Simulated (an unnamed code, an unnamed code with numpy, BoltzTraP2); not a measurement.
## HfO2: Seebeck coefficient, 300 K against p-type doping, fitted and tested on a withheld row

System: HfO2, 1 Hf and 2 O in the cell, space group Fm-3m. Cell as run: a = 3.617, b = 3.617, c = 3.617 Å, angles 60.0, 60.0, 60.0°, 3 atoms. From the study “Carriers in HfO2”.

Method: DFT LDA, scalar-relativistic, plane waves, PAW (unnamed code). Settings shared by all rows: cutoff 420 eV, Gaussian occupations. Semilocal functionals usually give gaps that are too small, and light masses that are too light along with them. Spin–orbit coupling is left out, which can shift and split bands of the heavier elements. The cell is held at the given size, where this functional leaves a pressure of -16.5 GPa; gaps, masses and elastic constants belong to that cell.

Boltzmann transport in rigid bands with a constant relaxation time, without phonon drag. Mean of the diagonal.

Computed values, one withheld:

```
p-type doping (cm⁻³)  Seebeck coefficient, 300 K (μV/K)
            1.000e17                                  ?
            1.000e18                              636.7
            3.000e18                              542.1
            1.000e19                              438.7
            3.000e19                              345.0
            1.000e20                              244.8
            3.000e20                              159.5
            1.000e21                               85.6
```

**Question.** Choose a law, fit it, and give the withheld Seebeck coefficient, 300 K (p-type doping = 1.000e17 cm⁻³).

**Law.** For a non-degenerate semiconductor the Seebeck coefficient moves by (k/e) ln 10 = 198 μV/K for each decade of carriers, a straight line in log10 n. Only rows with |S| over 200 μV/K (a picked bound, near the onset of degeneracy) and past any maximum of |S| are used. In symbols, S = c0 + c1 log10 n, with Seebeck coefficient, 300 K in μV/K.

**Fit.** Least squares on 5 rows: the means are 18.9908 for log10 n and 441.46 for the value; the sums about the means are Sxx = 2.50063 and Sxy = -490.546. So c1 = Sxy/Sxx = -196.169 and c0 = 441.46 − c1 × 18.9908 = 4166.86.

```
p-type doping (cm⁻³)  log10 n  computed     fit  computed − fit
            1.000e18       18     636.7  635.82            0.88
            3.000e18   18.477     542.1  542.25           -0.15
            1.000e19       19     438.7  439.65           -0.95
            3.000e19   19.477     345.0  346.08           -1.08
            1.000e20       20     244.8  243.48            1.32
```

The slope is -196 μV/K a decade, 99 % of the non-degenerate 198.

**Prediction.** At p-type doping = 1.000e17 cm⁻³, log10 n = 17, so the law predicts 831.99 μV/K. The computed value is 835.0 μV/K, 3.01 above the prediction (0.4 % of it). The row lies beyond the fitted rows, so this is an extrapolation. The miss is 3.1 times the rms residual of the fit, 0.96.

Wall times in the study that this comes from, which may hold more runs than are used here (unnamed code, LDA, HfO2, 3 atoms, cutoff 420 eV), all on 2 threads of Arm Neoverse V2, shared host:

| run | k-mesh | dense mesh | runs | wall time |
| --- | --- | --- | --- | --- |
| SCF | 6×6×6 | – | 1 | 0.62 s |
| SCF | 8×8×8 | – | 1 | 0.96 s |
| SCF, dense-mesh levels and bands, from a saved state | 8×8×8 | 20×20×20 | 1 | 3.9 s |
| SCF and states at listed k-points, from a saved state | 8×8×8 | – | 3 | 1.1 to 3.7 s each |

[Launcher and loader lines and one remark on files are left out of these logs.]

[Logs are printed without paths, hosts, clocks, repeated set-up lines and the standing remarks that a program may print on its own settings, such as how far it seeks lower states.]

[Hosts, paths, dates, database ids (printed as entryN), source tags and the programs' standing remarks are cut or masked in the printed files.]
